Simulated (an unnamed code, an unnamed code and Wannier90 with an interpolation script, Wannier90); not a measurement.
# Settings in Wannier-interpolated G0W0: ZnCl2 (P4_2/nmc), part 2 of 2

How do the Wannier model and the GW settings move the interpolated bands of ZnCl2 (P4_2/nmc)?

Wannier90 4.0.3; maximally localised Wannier functions from the overlaps of LDA states (plane waves, PAW). Known limits of the many-body steps: not at the basis limit; d shell near the gap, gap tends to lie low; coarse k mesh.

So far. Step 2 (Wannier model on 8×8×4, by Wannier90): Near the gap the model misses directly solved bands by 0.3 meV r.m.s. and by 8 meV at most in the window tested. This tests the starting bands, not the corrections carried with them. Step 3 (Wannier model on 8×8×4, by the program's own minimiser): Near the gap the model misses directly solved bands by 0.3 meV r.m.s. and by 8 meV at most in the window tested. This tests the starting bands, not the corrections carried with them.

The database entry behind the starting cell has ideal inner coordinates that were not refined, so it need not match the best structure at ambient conditions.

## (4) Wannier model on 4×4×2, by Wannier90

This step: maximally localised Wannier functions from the overlaps of LDA states (plane waves, PAW).

The input, w.win:

```
num_iter = 1200
conv_tol = 1.0e-8
conv_window = 5
dis_num_iter = 4000
dis_conv_tol = 1.0e-8
dis_mix_ratio = 0.7
write_hr = true
use_ws_distance = false
num_print_cycles = 50
! dft wannier90 interface
! projections by site (counted from 0) and shell: 2 3P, 3 3P, 4 3P, 5 3P, 0 4S, 1 4S
! states of the run's bands (counted from 1): 1-32
num_bands = 32
num_wann  = 14
dis_win_min = -2.92
dis_win_max = 8.75
dis_froz_min = -2.92
dis_froz_max = 5.7
guiding_centres = true

begin unit_cell_cart
Ang
                      3.7                      0.0                      0.0
                      0.0                      3.7                      0.0
                      0.0                      0.0                    10.67
end unit_cell_cart

begin atoms_frac
Zn                       0.0                      0.0                      0.0
Zn                       0.5                      0.5                      0.5
Cl                       0.0                      0.5                    0.125
Cl                       0.0                      0.5                    0.625
Cl                       0.5                      0.0                    0.375
Cl                       0.5                      0.0                    0.875
end atoms_frac

mp_grid = 4 4 2

[... the mesh's points ...]
```

Started as:

```console
$ OMP_NUM_THREADS=1 mpirun -n 4 wannier90.x w > wannier90.x.log
```

Numbers of over 12 decimals in the logs are rounded to 6 here.

The log of the run:

```text
[banner, memory and clock lines left out]
TEM
                                    ------

                              Lattice Vectors (Ang)
                    a_1     3.700000   0.000000   0.000000
                    a_2     0.000000   3.700000   0.000000
                    a_3     0.000000   0.000000  10.670000

                   Unit Cell Volume:     146.07230  (Ang^3)

                        Reciprocal-Space Vectors (Ang^-1)
                    b_1     1.698158   0.000000   0.000000
                    b_2     0.000000   1.698158   0.000000
                    b_3     0.000000   0.000000   0.588865

 *----------------------------------------------------------------------------*
 |   Site       Fractional Coordinate          Cartesian Coordinate (Ang)     |
 +----------------------------------------------------------------------------+
 | zn   1   0.00000   0.00000   0.00000   |    0.00000   0.00000   0.00000    |
 | zn   2   0.50000   0.50000   0.50000   |    1.85000   1.85000   5.33500    |
 | cl   1   0.00000   0.50000   0.12500   |    0.00000   1.85000   1.33375    |
 | cl   2   0.00000   0.50000   0.62500   |    0.00000   1.85000   6.66875    |
 | cl   3   0.50000   0.00000   0.37500   |    1.85000   0.00000   4.00125    |
 | cl   4   0.50000   0.00000   0.87500   |    1.85000   0.00000   9.33625    |
 *----------------------------------------------------------------------------*
                                ------------
                                K-POINT GRID
                                ------------

             Grid size =  4 x  4 x  2      Total points =   32

 *---------------------------------- MAIN ------------------------------------*
 |  Number of Wannier Functions               :                14             |
[...]
Sum of centres and spreads ( 12.950000, 12.950000, 69.355000 )    28.87859431

      1    -0.941E-01     0.5169858851       28.8785943135       0.02  <-- CONV
        O_D=      0.0961317 O_OD=      0.9398021 O_TOT=     28.8785943 <-- SPRD
 Delta: O_D=  0.1833766E-02 O_OD= -0.9596786E-01 O_TOT= -0.9413409E-01 <-- DLTA

             <<<     Delta < 1.000E-08  over  5 iterations     >>>
             <<< Wannierisation convergence criteria satisfied >>>

 Final State
[...]
WF centre and spread   13  (  0.000000, -0.000000,  0.000000 )     3.45909624
  WF centre and spread   14  (  1.850000,  1.850000,  5.335000 )     3.45909624
  Sum of centres and spreads ( 12.950000, 12.950000, 69.355000 )    28.82401116

         Spreads (Ang^2)       Omega I      =    27.842660504
        ================       Omega D      =     0.100298369
                               Omega OD     =     0.881052288
    Final Spread (Ang^2)       Omega Total  =    28.824011161

 Writing checkpoint file w.chk... done

 *---------------------------------------------------------------------------*
 |                               PLOTTING                                    |
 *---------------------------------------------------------------------------*

 All done: wannier90 exiting
```

Hardware: 4 MPI ranks of Arm Neoverse V1, shared host.

Numbers from this step:

- gauge-invariant spread: 27.84 Å²
- diagonal spread: 0.1003 Å²
- off-diagonal spread: 0.8811 Å²
- total spread: 28.82 Å²
- disentanglement steps: 25
- r.m.s. interpolation error: 0.006466 eV
- r.m.s. error near the gap: 0.003578 eV

Near the gap the model misses directly solved bands by 3.6 meV r.m.s. and by 46 meV at most in the window tested. This tests the starting bands, not the corrections carried with them.

Frozen up to 4.11 eV; above it the model need not follow the bands. Electronic bands along the path, in eV, zero at the valence-band top; v1 is the highest filled band, c1 the lowest empty one:

| point | v4 | v3 | v2 | v1 | c1 | c2 |
| --- | --- | --- | --- | --- | --- | --- |
| Γ | -0.32 | -0.12 | 0.00 | 0.00 | 3.51 | 4.82 |
| halfway | -0.54 | -0.51 | -0.27 | -0.05 | 4.63 | 5.08 |
| X | -0.57 | -0.57 | -0.19 | -0.19 | 4.99 | 4.99 |
| halfway | -0.90 | -0.90 | -0.74 | -0.74 | 6.00 | 6.00 |
| M | -1.55 | -1.55 | -1.09 | -1.09 | 6.10 | 6.10 |
| halfway | -1.03 | -0.70 | -0.49 | -0.36 | 5.66 | 5.80 |
| Γ | -0.32 | -0.12 | 0.00 | 0.00 | 3.51 | 4.82 |
| halfway | -0.28 | -0.28 | -0.03 | -0.03 | 3.71 | 4.63 |
| Z | -0.22 | -0.22 | -0.07 | -0.07 | 4.18 | 4.18 |
| halfway | -0.44 | -0.24 | -0.23 | -0.08 | 4.56 | 5.05 |
| R | -0.82 | -0.82 | -0.19 | -0.19 | 5.05 | 5.05 |
| halfway | -1.01 | -1.01 | -0.70 | -0.70 | 5.96 | 5.96 |
| A | -1.49 | -1.49 | -1.15 | -1.15 | 6.15 | 6.15 |
| halfway | -0.76 | -0.76 | -0.45 | -0.45 | 5.77 | 5.77 |
| Z | -0.22 | -0.22 | -0.07 | -0.07 | 4.18 | 4.18 |
| jump to X | -0.57 | -0.57 | -0.19 | -0.19 | 4.99 | 4.99 |
| halfway | -0.66 | -0.66 | -0.19 | -0.19 | 5.02 | 5.02 |
| R | -0.82 | -0.82 | -0.19 | -0.19 | 5.05 | 5.05 |
| jump to M | -1.55 | -1.55 | -1.09 | -1.09 | 6.10 | 6.10 |
| halfway | -1.52 | -1.52 | -1.12 | -1.12 | 6.13 | 6.13 |
| A | -1.49 | -1.49 | -1.15 | -1.15 | 6.15 | 6.15 |

The same for Kohn-Sham, solved directly:

| point | v4 | v3 | v2 | v1 | c1 | c2 |
| --- | --- | --- | --- | --- | --- | --- |
| Γ | -0.32 | -0.12 | 0.00 | 0.00 | 3.51 | 4.82 |
| X | -0.57 | -0.57 | -0.19 | -0.19 | 4.99 | 4.99 |
| M | -1.55 | -1.55 | -1.09 | -1.09 | 5.99 | 5.99 |
| Γ | -0.32 | -0.12 | 0.00 | 0.00 | 3.51 | 4.82 |
| Z | -0.22 | -0.22 | -0.07 | -0.07 | 4.16 | 4.16 |
| R | -0.82 | -0.82 | -0.19 | -0.19 | 5.05 | 5.05 |
| A | -1.49 | -1.49 | -1.15 | -1.15 | 6.15 | 6.15 |
| Z | -0.22 | -0.22 | -0.07 | -0.07 | 4.16 | 4.16 |
| X | -0.57 | -0.57 | -0.19 | -0.19 | 4.99 | 4.99 |
| R | -0.82 | -0.82 | -0.19 | -0.19 | 5.05 | 5.05 |
| M | -1.55 | -1.55 | -1.09 | -1.09 | 5.99 | 5.99 |
| A | -1.49 | -1.49 | -1.15 | -1.15 | 6.15 | 6.15 |

## (5) A faulty Wannier input

w.win: that of step 4 with these lines changed.

```diff
@@ -11,9 +11,9 @@
 ! projections by site (counted from 0) and shell: 2 3P, 3 3P, 4 3P, 5 3P, 0 4S, 1 4S
-! states of the run's bands (counted from 1): 1-32
-num_bands = 32
+! states of the run's bands (counted from 1): 1-29
+num_bands = 29
 num_wann  = 14
-dis_win_min = -2.92
-dis_win_max = 8.75
-dis_froz_min = -2.92
-dis_froz_max = 5.7
+dis_win_min = -4.51
+dis_win_max = 7.15
+dis_froz_min = -4.51
+dis_froz_max = 4.11
 guiding_centres = true
```

The log of the run:

```text
[banner, memory and clock lines left out]
TEM
                                    ------

                              Lattice Vectors (Ang)
                    a_1     3.700000   0.000000   0.000000
                    a_2     0.000000   3.700000   0.000000
                    a_3     0.000000   0.000000  10.670000

                   Unit Cell Volume:     146.07230  (Ang^3)

                        Reciprocal-Space Vectors (Ang^-1)
                    b_1     1.698158   0.000000   0.000000
                    b_2     0.000000   1.698158   0.000000
                    b_3     0.000000   0.000000   0.588865

 *----------------------------------------------------------------------------*
 |   Site       Fractional Coordinate          Cartesian Coordinate (Ang)     |
 +----------------------------------------------------------------------------+
 | zn   1   0.00000   0.00000   0.00000   |    0.00000   0.00000   0.00000    |
 | zn   2   0.50000   0.50000   0.50000   |    1.85000   1.85000   5.33500    |
 | cl   1   0.00000   0.50000   0.12500   |    0.00000   1.85000   1.33375    |
 | cl   2   0.00000   0.50000   0.62500   |    0.00000   1.85000   6.66875    |
 | cl   3   0.50000   0.00000   0.37500   |    1.85000   0.00000   4.00125    |
 | cl   4   0.50000   0.00000   0.87500   |    1.85000   0.00000   9.33625    |
 *----------------------------------------------------------------------------*
                                ------------
                                K-POINT GRID
                                ------------

             Grid size =  4 x  4 x  2      Total points =   32

 *---------------------------------- MAIN ------------------------------------*
 |  Number of Wannier Functions               :                14             |
[...]
|             3         0.000000    0.424540    0.000000     2.774174        |
 |             4         0.424540    0.000000    0.000000     2.774174        |
 |             5         0.000000   -0.424540    0.000000     2.774174        |
 |             6        -0.424540    0.000000    0.000000     2.774174        |
[...]
|                           b_k Directions (Ang^-1)                          |
 |                           -----------------------                          |
 |            No.           x           y           z                         |
 |            ---        --------------------------------                     |
 |             1         0.000000    0.000000    0.294432                     |
 |             2         0.000000    0.424540    0.000000                     |
 |             3         0.424540    0.000000    0.000000                     |
[...]
Starting a new Wannier90 calculation ...

 Reading overlaps from w.mmn    : dft wannier90 interface

 Reading projections from w.amn : dft wannier90 interface

 *------------------------------- DISENTANGLE --------------------------------*
 +----------------------------------------------------------------------------+
 |                              Energy  Windows                               |
 |                              ---------------                               |
 |                   Outer:   -4.51000  to    7.15000  (eV)                   |
 |                   Inner:   -4.51000  to    4.11000  (eV)                   |
 +----------------------------------------------------------------------------+
 ERROR AT K-POINT    1 THERE ARE 22 BANDS INSIDE THE INNER WINDOW AND ONLY14 TARGET BANDS
BANDS: (eV)  -3.87995   -3.87995   -3.86208   -3.86208   -3.71341   -3.65798   -3.57833   -3.57419   -3.29733   -3.29721
  -1.59682   -1.08074    0.03453    0.03453    0.26765    0.26765    0.45511    1.27773    1.27773    1.47050
   1.59467    1.59467    5.10325    6.41529    7.06600
 Exiting.......
 dis_windows: More states in the frozen window than target WFs
 (rank: 0)
```

The run stopped with an error.

The program's words: ERROR AT K-POINT    1 THERE ARE 22 BANDS INSIDE THE INNER WINDOW AND ONLY14 TARGET BANDS dis_windows: More states in the frozen window than target WFs thus causing the job to be terminated. The first process to do so was:

The fault put into this input: windows typed from the Fermi level.

## (6) G0W0: 4×4×2 mesh, 549 empty bands, screening to 140 eV

G0W0 replaces the xc potential by the self-energy, built once from these orbitals. Only a window of levels is corrected, while the sums run over the empty bands that the input names.

This step: G0W0 on LDA, plane waves, PAW.

The input, input.yaml:

```yaml
crystal:
  lattice:
    - [3.7, 0.0, 0.0]
    - [0.0, 3.7, 0.0]
    - [0.0, 0.0, 10.67]
  atoms:
    - { symbol: Zn, position: [0.0, 0.0, 0.0] }
    - { symbol: Zn, position: [0.5, 0.5, 0.5] }
    - { symbol: Cl, position: [0.0, 0.5, 0.125] }
    - { symbol: Cl, position: [0.0, 0.5, 0.625] }
    - { symbol: Cl, position: [0.5, 0.0, 0.375] }
    - { symbol: Cl, position: [0.5, 0.0, 0.875] }
kpoints:
  mp_grid: { grid: [4, 4, 2] }
hamiltonian:
  xc: lda
scf:
  occupations: { method: fixed }
gw:
  n_empty_bands: 549
  ecut_chi: 140.0
  qp_bands: [v12, c1]
  screening: { model: contour_deformation }
```

Started as:

```console
$ dft run input.yaml --threads 4 --pin off --max-ram 18432MiB --backend cpu --events-out ev --progress --plain --runs-dir out
```

The log of the run:

```text
[...]
Crystal: 6 atoms, lattice volume = 146.072 Å³
Basis set: ecut = 420 eV, 2859 PW (Γ)
Bands: 32, of which v1, the nominal top of the filled ones, is band 26 counted from 1 (25 counted from 0)
Symmetry: 16 space group operations
[...]
k-points: 12 of 32
[...]
0    22      1.2777   -23.9352     3.1497   -19.3210  0.7740    -0.2182    -0.1867  root
[...]
11    24      0.1010   -23.8344     3.6939   -18.5290  0.7627    -1.5603    -1.5106  root
    11    25      0.4481   -20.4529     3.1110   -15.8271  0.7660    -1.1074    -1.0666  root
    11    26      0.4481   -20.4529     3.1110   -15.8271  0.7660    -1.1074    -1.0666  root
    11    27      7.7454    -9.7406    -4.3123   -15.5058  0.8076     9.2234     9.1982  root
[key lines of the parts left out:]
SCF converged after 7 iterations
Free energy (F): -10675.281165 eV
Fermi energy:    1.594667 eV
```

Elapsed: 9.7 min, on 4 threads; peak memory 2.4 GiB; 38 min of CPU time.

The G0W0 gap on the mesh is 6.036 eV.

## (7) G0W0: 4×4×2 mesh, 255 empty bands, screening to 84 eV

input.yaml: that of step 6 with these lines changed.

```diff
@@ -19,4 +19,4 @@
 gw:
-  n_empty_bands: 549
-  ecut_chi: 140.0
+  n_empty_bands: 255
+  ecut_chi: 84
   qp_bands: [v12, c1]
```

The log of the run:

```text
[...]
Crystal: 6 atoms, lattice volume = 146.072 Å³
Basis set: ecut = 420 eV, 2859 PW (Γ)
Bands: 32, of which v1, the nominal top of the filled ones, is band 26 counted from 1 (25 counted from 0)
Symmetry: 16 space group operations
[...]
k-points: 12 of 32
[...]
0    22      1.2777   -23.9352     3.3443   -19.3210  0.7774    -0.0152     0.0080  root
[...]
11    24      0.1010   -23.8344     3.8405   -18.5290  0.7655    -1.4041    -1.3639  root
    11    25      0.4481   -20.4529     3.3194   -15.8271  0.7685    -0.8878    -0.8582  root
    11    26      0.4481   -20.4529     3.3194   -15.8271  0.7685    -0.8878    -0.8582  root
    11    27      7.7454    -9.7406    -4.0617   -15.5058  0.8091     9.4853     9.4489  root
[key lines of the parts left out:]
SCF converged after 7 iterations
Free energy (F): -10675.281165 eV
Fermi energy:    1.594667 eV
```

The job ended after 93 s (4 threads; peak memory 0.96 GiB).

The G0W0 gap on the mesh is 6.021 eV.

## (8) G0W0: 4×4×2 mesh, 549 empty bands, screening to 140 eV, plasmon pole

input.yaml: that of step 7 with these lines changed.

```diff
@@ -19,5 +19,5 @@
 gw:
-  n_empty_bands: 255
-  ecut_chi: 84
+  n_empty_bands: 549
+  ecut_chi: 140.0
   qp_bands: [v12, c1]
-  screening: { model: contour_deformation }
+  screening: { model: godby_needs }
```

The log of the run:

```text
[...]
Crystal: 6 atoms, lattice volume = 146.072 Å³
Basis set: ecut = 420 eV, 2859 PW (Γ)
Bands: 32, of which v1, the nominal top of the filled ones, is band 26 counted from 1 (25 counted from 0)
Symmetry: 16 space group operations
[...]
k-points: 12 of 32
[...]
0    22      1.2777   -23.9352     3.1728   -19.3210  0.7912    -0.1773    -0.1635  root
[...]
11    24      0.1010   -23.8344     3.6635   -18.5290  0.7835    -1.5573    -1.5410  root
    11    25      0.4481   -20.4529     3.0929   -15.8271  0.7895    -1.1048    -1.0847  root
    11    26      0.4481   -20.4529     3.0929   -15.8271  0.7895    -1.1048    -1.0847  root
    11    27      7.7454    -9.7406    -4.2021   -15.5058  0.8214     9.3221     9.3084  root
[key lines of the parts left out:]
SCF converged after 7 iterations
Free energy (F): -10675.281165 eV
Fermi energy:    1.594667 eV
```

Wall time 14 min (4 threads); peak memory 2.4 GiB; 57 min of CPU time.

The G0W0 gap on the mesh is 6.066 eV.

## (9) Interpolated results

Times are wall times on 4 threads of Arm Neoverse V1, shared host, good to a factor of about two.

| GW mesh | empty bands | cutoff (eV) | frequency | gap on mesh (eV) | gap over zone (eV) | direct gap (eV) | valence width (eV) | GW time |
| --- | --- | --- | --- | --- | --- | --- | --- | --- |
| 4×4×2 | 549 | 140 | contour deformation | 6.036 | 6.036 | 6.036 | 4.482 | 9.7 min |
| 4×4×2 | 255 | 84 | contour deformation | 6.021 | 6.021 | 6.021 | 4.625 | 93 s |
| 4×4×2 | 549 | 140 | plasmon pole | 6.066 | 6.066 | 6.066 | 4.589 | 14 min |

## (10) What came out

```json
{"4×4×2 mesh, 549 empty bands, screening to 140 eV": "6.04 eV", "4×4×2 mesh, 255 empty bands, screening to 84 eV": "6.02 eV", "4×4×2 mesh, 549 empty bands, screening to 140 eV, plasmon pole": "6.07 eV"}
```

In words: The largest change, +0.03 eV in the gap over the zone, comes with 4×4×2 mesh, 549 empty bands, screening to 140 eV, plasmon pole. The first run is a reference, not a converged one, and where a row moves several settings no single cause can be named. The program's own minimiser ends at the same spread as the first model, 32.1 Å², from the same trial orbitals; this need not be the lowest minimum. Coarser Wannier mesh (4×4×2): the miss near the gap goes from under 1 (the model on 8×8×4) to 4 meV and the total spread from 32.1 to 28.8 Å². With 4×4×2 mesh, 255 empty bands, screening to 84 eV the gap over the zone moves by −0.01 eV and that on the mesh by −0.02 eV. With 4×4×2 mesh, 549 empty bands, screening to 140 eV, plasmon pole the gap over the zone moves by +0.03 eV and that on the mesh by +0.03 eV. Gaps over the zone and on the mesh differ where an edge lies off the mesh, or where a GW run starts from another density: the starting gap over the zone is 3.509 eV, on the GW meshes it is 3.509 eV. The 4×4×2 mesh is coarse for this cell (its supercell is 15 Å along the shortest edge). The RPA ε∞ on it, from the LDA start, is 2.88 and 3.33; such meshes misread the long-range screening, most where the gap is narrow. A d shell, filled or nearly so, lies near the gap. One-shot GW converges very slowly in bands there, not always from below, and on a semilocal start the gap tends to come out low; starts rich in exact exchange can overshoot instead.

[Paths, hosts, dates, memory and timing lines, banners, echoed tables and standing remarks are left out of the program output.]

[Logs are printed without paths, hosts, clocks, repeated set-up lines and the standing remarks that a program may print on its own settings, such as how far it seeks lower states.]

[Runs of the session that timed out or met a known fault of the program may be left out.]

[Hosts, paths, dates, database ids (printed as entryN), source tags and the programs' standing remarks are cut or masked in the printed files.]
